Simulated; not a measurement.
# Cost against accuracy in the optics of YF (model structure), part 2 of 2

How far do the settings move the optical read-outs of YF (model structure)? The cell was made here by substitution or stacking, whether or not such a phase is known.

DFT, PBE, plane-wave PAW, default files, scalar-relativistic, independent-particle optical response without local fields.

So far. Step 4 (Functional LDA): The strongest peak, at 10.6 eV before, now lies at 6.97 eV (another peak of like height takes the lead), at about the same cost.

### Step 6. One more variant

In this try the input is made faulty on purpose, to show what that does.

input.yaml reads:

```yaml
crystal:
  lattice:
    - [3.6237124068, -3.2e-09, 0.0]
    - [1.8118562062, 3.1382269987, 0.0]
    - [0.0, 0.0, 20.12]
  atoms:
    - { symbol: "Y", position: [0.6666666667, 0.6666666667, 0.4292483233] }
    - { symbol: "Y", position: [0.3333333333, 0.3333333333, 0.5707516767] }
    - { symbol: F, position: [0.0, 0.0, 0.3728563113] }
    - { symbol: F, position: [0.0, 0.0, 0.6271436887] }
kpoints:
  mp_grid: { grid: [11, 11, 1] }
scf:
  occupations: { method: fermi_dirac, width: 0.05 }
  max_iter: 60
hamiltonian:
  xc: pbe
  pseudopotentials: { kind: paw }
output:
  optics:
    e_range: [0, 12]
    de: 0.05
    sigma: 0.02
    drude_damping: 0.03
    nscf_kmesh: { grid: [7, 7, 1] }
    bands: { spectra_wanted_up_to: 12 }
    kdotp_interpolation: "off"
```

Started as:

```bash
dft run input.yaml --threads 4 --pin off --max-ram 8192MiB --backend cpu --events-out ev --progress --plain --runs-dir out
```

Numbers of over 12 decimals in the logs are rounded to 6 here.

The log of the run:

```text
[...]
Crystal: 4 atoms, lattice volume = 228.805 Å³
Basis set: ecut = 420 eV, 4435 PW (Γ)
Bands: 22, of which v1, the nominal top of the filled ones, is band 18 counted from 1 (17 counted from 0)
Symmetry: 12 space group operations
[...]
k-points: 16 of 121
[...]
SCF iter   1: F=—  HF=-9318.275246 eV  |F-HF|=—  |Δ(HF+E_count)|=         —  Δρ=2.36e-3  dr2=1.34e-2  ethr=1.77e-3  ⟨swp⟩=5.9  Hψ=1637  notcnv=0
[...]
SCF iter  11: F=-9318.280305 eV  HF=-9318.280305 eV  |F-HF|=5.82e-11  |Δ(HF+E_count)|=  8.60e-10  Δρ=8.34e-8  dr2=7.74e-12  ethr=1.00e-12  ⟨swp⟩=2.4  Hψ=1055  notcnv=0
SCF 1 converged in 11 iterations: F = -9318.280305 eV  dr2 = 7.74e-12
[...]
NSCF: frozen V_eff on 8 k-points
WARN: output.optics: on 9 of the rows wanted, those up to 12.000 eV, the energy-loss function is not bounded in the bands left out, and is left empty along some axis. In full: what the bands over the 63 summed would add to eps1, eps2 and the energy-loss function is held between a lower and an upper bound (13 Lanczos steps). eps1, eps2 and their loss function (loss_summed_bands) are given on every row as the summed ba [...]
SCF converged after 11 iterations
Free energy (F): -9318.280305 eV
[...]
Internal energy: -9318.212465 eV  (E = F + TS)
E sigma→0 (E₀):  -9318.246385 eV
Entropy (-TS):   -0.067840 eV (-16.960 meV/atom)
Fermi energy:    1.358952 eV
[...]
--- Band table (eV; the first three rows and the last of 16) ---
  k-point 0: bands = [... 14 lower, -5.7711, -5.7549, -1.2375, 0.9209, 3.0112, 3.2981, 3.3530, 3.3530]
  k-point 1: bands = [... 14 lower, -5.7617, -5.7200, -1.0862, 1.0512, 2.8805, 3.0335, 3.3581, 3.3930]
  k-point 2: bands = [... 14 lower, -5.6699, -5.6328, -0.6946, 1.3072, 2.2972, 3.0492, 3.4901, 3.5108]
  k-point 15: bands = [... 14 lower, -5.4132, -5.3918, 1.0115, 1.1193, 1.2432, 3.2519, 3.3692, 4.6508]
```

Wall time 3.3 s (4 threads of AMD EPYC 9R45, shared host); peak memory 0.58 GiB.

The run finished. A setting was moved off its sound value on purpose, so it serves as a test and not as the result.

The fault put into the input: a coarse mesh summed at its points with narrow lines (output.optics.kdotp_interpolation = "off", output.optics.nscf_kmesh.grid = [7, 7, 1] and output.optics.sigma = 0.02).

The cure is to go back to the base run's input.

The absorbance of the free sheet has structure finer than the step of the table below, so its rows give means over 0.25 eV, whole bins alone (the curve runs from 0.3 to 12 eV). Peaks (eV: height): sound run 2.350: 7.30, 3.550: 6.75, 5.350: 5.16, 7.400: 7.85, 8.700: 9.16, 10.600: 9.20, 11.750: 5.90; this run 3.500: 17.9, 3.900: 18.7, 4.700: 18.3, 6.150: 21.3, 7.200: 25.7, 9.800: 17.7, 10.250: 19.7.

The runs together. Absorbance of the free sheet against photon energy; means over each step:

```
photon energy (eV)  sound run (%)  this run (%)
              0.50          0.537         0.272
              0.75          0.276         0.169
              1.00          0.280         0.497
              1.25          0.395         0.392
              1.50           1.71          1.16
              1.75           3.08          2.56
              2.00           3.43          4.45
              2.25           6.45          4.91
              2.50           6.36          6.00
              2.75           4.12          4.32
              3.00           4.26          2.70
              3.25           5.84          6.66
              3.50           6.48          6.57
              3.75           6.36          4.00
              4.00           5.69          5.83
              4.25           4.94          4.21
              4.50           5.02          3.21
              4.75           4.62          6.99
              5.00           3.78          3.61
              5.25           4.79          4.36
              5.50           4.70          3.30
              5.75           4.12          4.77
              6.00           3.82          3.15
              6.25           5.34          6.81
              6.50           5.71          3.53
              6.75           7.44          8.54
              7.00           7.64          4.63
              7.25           7.50          10.4
              7.50           7.00          5.50
              7.75           6.25          7.83
              8.00           6.00          5.11
              8.25           4.73          4.00
              8.50           6.22          6.17
              8.75           8.45          8.12
              9.00           5.37          5.02
              9.25           5.05          5.36
              9.50           5.09          5.42
              9.75           5.58          6.96
             10.00           6.19          5.39
             10.25           7.74          7.79
             10.50           8.95          8.65
             10.75           8.56          7.55
             11.00           7.33          6.69
             11.25           4.80          3.47
             11.50           4.31          4.74
             11.75           5.70          6.02
```

### Step 7. Spin-orbit coupling

Spin-orbit coupling splits p, d and f bands, most on heavy atoms, and doubles the states to solve for.

This step: DFT, PBE, plane-wave PAW, default files, with spin-orbit coupling, independent-particle optical response without local fields.

input.yaml, the sections that differ from step 6:

```yaml
scf:
  occupations: { method: fermi_dirac, width: 0.05 }
hamiltonian:
  xc: pbe
  pseudopotentials: { kind: paw_fr }
magnetization:
  noncollinear: true
  spin_orbit: true
output:
  optics:
    e_range: [0, 12]
    de: 0.05
    sigma: 0.15
    drude_damping: 0.03
    nscf_kmesh: { grid: [21, 21, 1] }
    bands: { spectra_wanted_up_to: 12 }
# crystal, kpoints: as in step 6
```

The log of the run:

```text
[...]
Crystal: 4 atoms, lattice volume = 228.805 Å³
Basis set: ecut = 420 eV, 4435 PW (Γ)
Bands: 44, of which v1, the nominal top of the filled ones, is band 36 counted from 1 (35 counted from 0)
[...]
k-points: 16 of 121
[...]
SCF 1 converged in 13 iterations: F = -9319.734535 eV  dr2 = 7.47e-12
[...]
SCF converged after 13 iterations
Magnetization: |M| = 0.0000 μB,  M = (+0.0000, +0.0000, +0.0000) μB
[...]
Free energy (F): -9319.734535 eV
[...]
Fermi energy:    1.360227 eV
[...]
(head of the table of spectra)
# intraband_term = drude
# n_periodic_directions = 2
[...]
# eps1_interband_at_0_completed(xx yy zz) = 38.742719 38.742719 6.372552
# k_sum = mesh_cells
# eps2_relative_error = 0.0013
# drude_weight_relative_error = 0.0136
# eps1_interband_at_0_relative_error = 0.0043
# f_sum_interband_n_eff(xx yy zz) = 21.688638 21.688638 21.722974
# f_sum_interband_n_eff_momentum_only(xx yy zz) = 21.210883 21.210883 21.293492
# fermi_ev = 1.360363
# fermi_mp_grid = 21 21 1
# fermi_mp_shift = 0 0 0
# occupation_method = fermi_dirac
# smearing_width_ev = 5e-2
# drude_damping_ev = 3e-2
[...]
# drude_plasma_energy_ev(xx yy zz) = 1.392490 1.392490 0.000000
# f_sum_intraband_n_eff(xx yy zz) = 0.321763 0.321763 0.000000
# f_sum_n_eff(xx yy zz) = 22.010401 22.010401 21.722974 of n_electrons = 36.000000
```

The job ended after 2.7 min (4 threads; peak memory 3.2 GiB; 9.1 min of CPU time).

Numbers from this step:

* strongest absorbance peak: 10.60 eV
* peak absorbance: 9.177 %
* bands summed: 129
* spectra valid up to: 17.42 eV
* program's estimate of the k-sum error in Im epsilon: 0.13 %
* electrons in the f-sum: 22.01

The absorbance of the free sheet has structure finer than the step of the table below, so its rows give means over 0.25 eV, whole bins alone (the curve runs from 0.3 to 12 eV). Peaks (eV: height): base run 2.350: 7.30, 3.550: 6.75, 5.350: 5.16, 7.400: 7.85, 8.700: 9.16, 10.600: 9.20, 11.750: 5.90; spin-orbit coupling 2.350: 7.29, 3.550: 6.76, 5.350: 5.15, 7.400: 7.84, 8.700: 9.10, 10.600: 9.18, 11.750: 5.88.

The runs together. The absorbance of the free sheet by photon energy; means over each step:

```
photon energy (eV)  base run (%)  spin-orbit coupling (%)
              0.50         0.537                    0.552
              0.75         0.276                    0.279
              1.00         0.280                    0.281
              1.25         0.395                    0.399
              1.50          1.71                     1.72
              1.75          3.08                     3.09
              2.00          3.43                     3.43
              2.25          6.45                     6.44
              2.50          6.36                     6.36
              2.75          4.12                     4.14
              3.00          4.26                     4.23
              3.25          5.84                     5.82
              3.50          6.48                     6.49
              3.75          6.36                     6.34
              4.00          5.69                     5.70
              4.25          4.94                     4.96
              4.50          5.02                     5.02
              4.75          4.62                     4.59
              5.00          3.78                     3.77
              5.25          4.79                     4.79
              5.50          4.70                     4.68
              5.75          4.12                     4.11
              6.00          3.82                     3.81
              6.25          5.34                     5.31
              6.50          5.71                     5.71
              6.75          7.44                     7.46
              7.00          7.64                     7.64
              7.25          7.50                     7.48
              7.50          7.00                     7.00
              7.75          6.25                     6.25
              8.00          6.00                     6.01
              8.25          4.73                     4.75
              8.50          6.22                     6.23
              8.75          8.45                     8.41
              9.00          5.37                     5.41
              9.25          5.05                     5.04
              9.50          5.09                     5.09
              9.75          5.58                     5.58
             10.00          6.19                     6.19
             10.25          7.74                     7.75
             10.50          8.95                     8.91
             10.75          8.56                     8.55
             11.00          7.33                     7.33
             11.25          4.80                     4.85
             11.50          4.31                     4.31
             11.75          5.70                     5.69
```

The strongest peak stays at 10.6 eV, at 10 times the base run's time.

### Step 8. Settings drawn wide

A setting or two is moved away from the usual value to see whether the spectrum cares.

This step: DFT, PBE, plane-wave PAW, default files, scalar-relativistic, independent-particle optical response without local fields.

Edit input.yaml of step 7 so:

```diff
@@ -16,6 +16,3 @@
   xc: pbe
-  pseudopotentials: { kind: paw_fr }
-magnetization:
-  noncollinear: true
-  spin_orbit: true
+  pseudopotentials: { kind: paw }
 output:
@@ -28 +25,3 @@
     bands: { spectra_wanted_up_to: 12 }
+basis:
+  ecutwfc: "14.7 Ry"
```

The log of the run:

```text
Warning: basis.ecutwfc = 200.003689 eV is below the records' recommended 420 eV, and the density's cutoff is lower with it unless basis.ecutrho_ratio is high enough to keep the records' density cutoff: compare with a run at a higher cutoff
Warning: basis.ecutrho_ratio 4 (ecutrho = 800.014756 eV, dense FFT grid 18×18×96): the grid does not resolve the core-correction charge of F (measure 0.22 e/Å^2.5); warned from 0.08. The energy and each atom's force then go with where the atoms sit on the grid: [figures from the program's tests cut] If this deck is also warned that a cutoff or its ratio is below what is recommended, mend that before anything below. First try basis.xc_grid, which is 1 on this run (the dense grid itself), where it is not refused (2, then 3). Above 1 the core-correction charge is laid on the exchange–correlation grid, and this warning is never given, whether or not the level is enough: [rest of the remark cut]
[...]
Crystal: 4 atoms, lattice volume = 228.805 Å³
Basis set: ecut = 200.003689 eV, 1433 PW (Γ)
Bands: 22, of which v1, the nominal top of the filled ones, is band 18 counted from 1 (17 counted from 0)
Symmetry: 12 space group operations
[...]
k-points: 16 of 121
[...]
SCF iter   1: F=—  HF=-9298.166585 eV  |F-HF|=—  |Δ(HF+E_count)|=         —  Δρ=9.50e-2  dr2=7.94e0  ethr=1.77e-3  ⟨swp⟩=4.9  Hψ=1479  notcnv=0
[...]
SCF iter  14: F=-9295.580883 eV  HF=-9295.580883 eV  |F-HF|=1.46e-11  |Δ(HF+E_count)|=  3.46e-10  Δρ=5.54e-8  dr2=5.65e-12  ethr=1.00e-12  ⟨swp⟩=3.0  Hψ=780  notcnv=0
SCF 1 converged in 14 iterations: F = -9295.580883 eV  dr2 = 5.65e-12
[...]
SCF converged after 14 iterations
Free energy (F): -9295.580883 eV
[...]
Internal energy: -9295.514524 eV  (E = F + TS)
E sigma→0 (E₀):  -9295.547704 eV
Entropy (-TS):   -0.066359 eV (-16.590 meV/atom)
Fermi energy:    1.203134 eV
[...]
--- Band table (eV; the first three rows and the last of 16) ---
  k-point 0: bands = [... 14 lower, -5.8118, -5.8118, -1.4662, 0.6908, 2.8494, 3.0950, 3.2379, 3.2379]
  k-point 1: bands = [... 14 lower, -5.9617, -5.9385, -1.3174, 0.8270, 2.7250, 2.8786, 3.1655, 3.2840]
  k-point 2: bands = [... 14 lower, -5.9698, -5.8797, -0.9137, 1.1383, 2.1539, 2.8764, 3.3289, 3.4063]
  k-point 15: bands = [... 14 lower, -5.6638, -5.6269, 0.8560, 0.9566, 1.0919, 3.1216, 3.2336, 4.5374]
```

Wall time 10 s (4 threads); peak memory 1.4 GiB.

The run finished with changed settings (basis.ecutwfc = "14.7 Ry"); it serves as a test.

The strongest peak goes from 10.6 to 10.7 eV, in 62 % of the base run's time.

The absorbance of the free sheet has structure finer than the step of the table below, so its rows give means over 0.5 eV, whole bins alone (the curve runs from 0.3 to 12 eV). Peaks (eV: height): sound run 2.35: 7.30, 3.55: 6.75, 5.35: 5.16, 7.40: 7.85, 8.70: 9.16, 10.60: 9.20, 11.75: 5.90; this run 2.40: 7.29, 3.40: 6.96, 5.50: 4.90, 7.50: 7.45, 8.80: 8.13, 10.75: 8.66.

The runs together. The absorbance of the free sheet by photon energy; means over each step:

```
photon energy (eV)  sound run (%)  this run (%)
               1.0          0.282         0.267
               1.5           1.74          1.82
               2.0           3.94          3.83
               2.5           6.07          6.13
               3.0           4.53          4.02
               3.5           6.34          6.60
               4.0           5.62          5.48
               4.5           4.98          5.02
               5.0           4.11          3.95
               5.5           4.68          4.39
               6.0           4.15          3.65
               6.5           6.06          5.67
               7.0           7.59          6.81
               7.5           6.90          7.09
               8.0           5.85          6.14
               8.5           6.47          5.15
               9.0           5.96          6.12
               9.5           5.15          4.69
              10.0           6.34          5.33
              10.5           8.76          8.05
              11.0           7.09          7.27
              11.5           4.61          4.61
```

### Step 9. Results

- strongest absorbance peak: 10.6 eV
- peak absorbance: 9.20 %

In the base run the highest peak of the absorbance, the carriers’ rise at the lowest energies apart, is 9.2 % of normally incident light, at 10.59 eV (E ∥ x, up to 12 eV). The carriers' damping of 0.03 eV is typed, not computed; it shapes the response at the lowest energies. In the base run the cell is 20.1 Å high, and the in-plane polarisability is (ε − 1) times that height over 4π; a run in another cell uses its own height. Bands touch or overlap by little at this level, so the carriers are few and their weight hangs on smearing, mesh and functional. The Fermi-Dirac width of 0.05 eV acts as an electron temperature of 580 K in the carriers' term.

[Logs are printed without paths, hosts, clocks, repeated set-up lines and the standing remarks that a program may print on its own settings, such as how far it seeks lower states.]

[Hosts, paths, dates, database ids (printed as entryN), source tags and the programs' standing remarks are cut or masked in the printed files.]
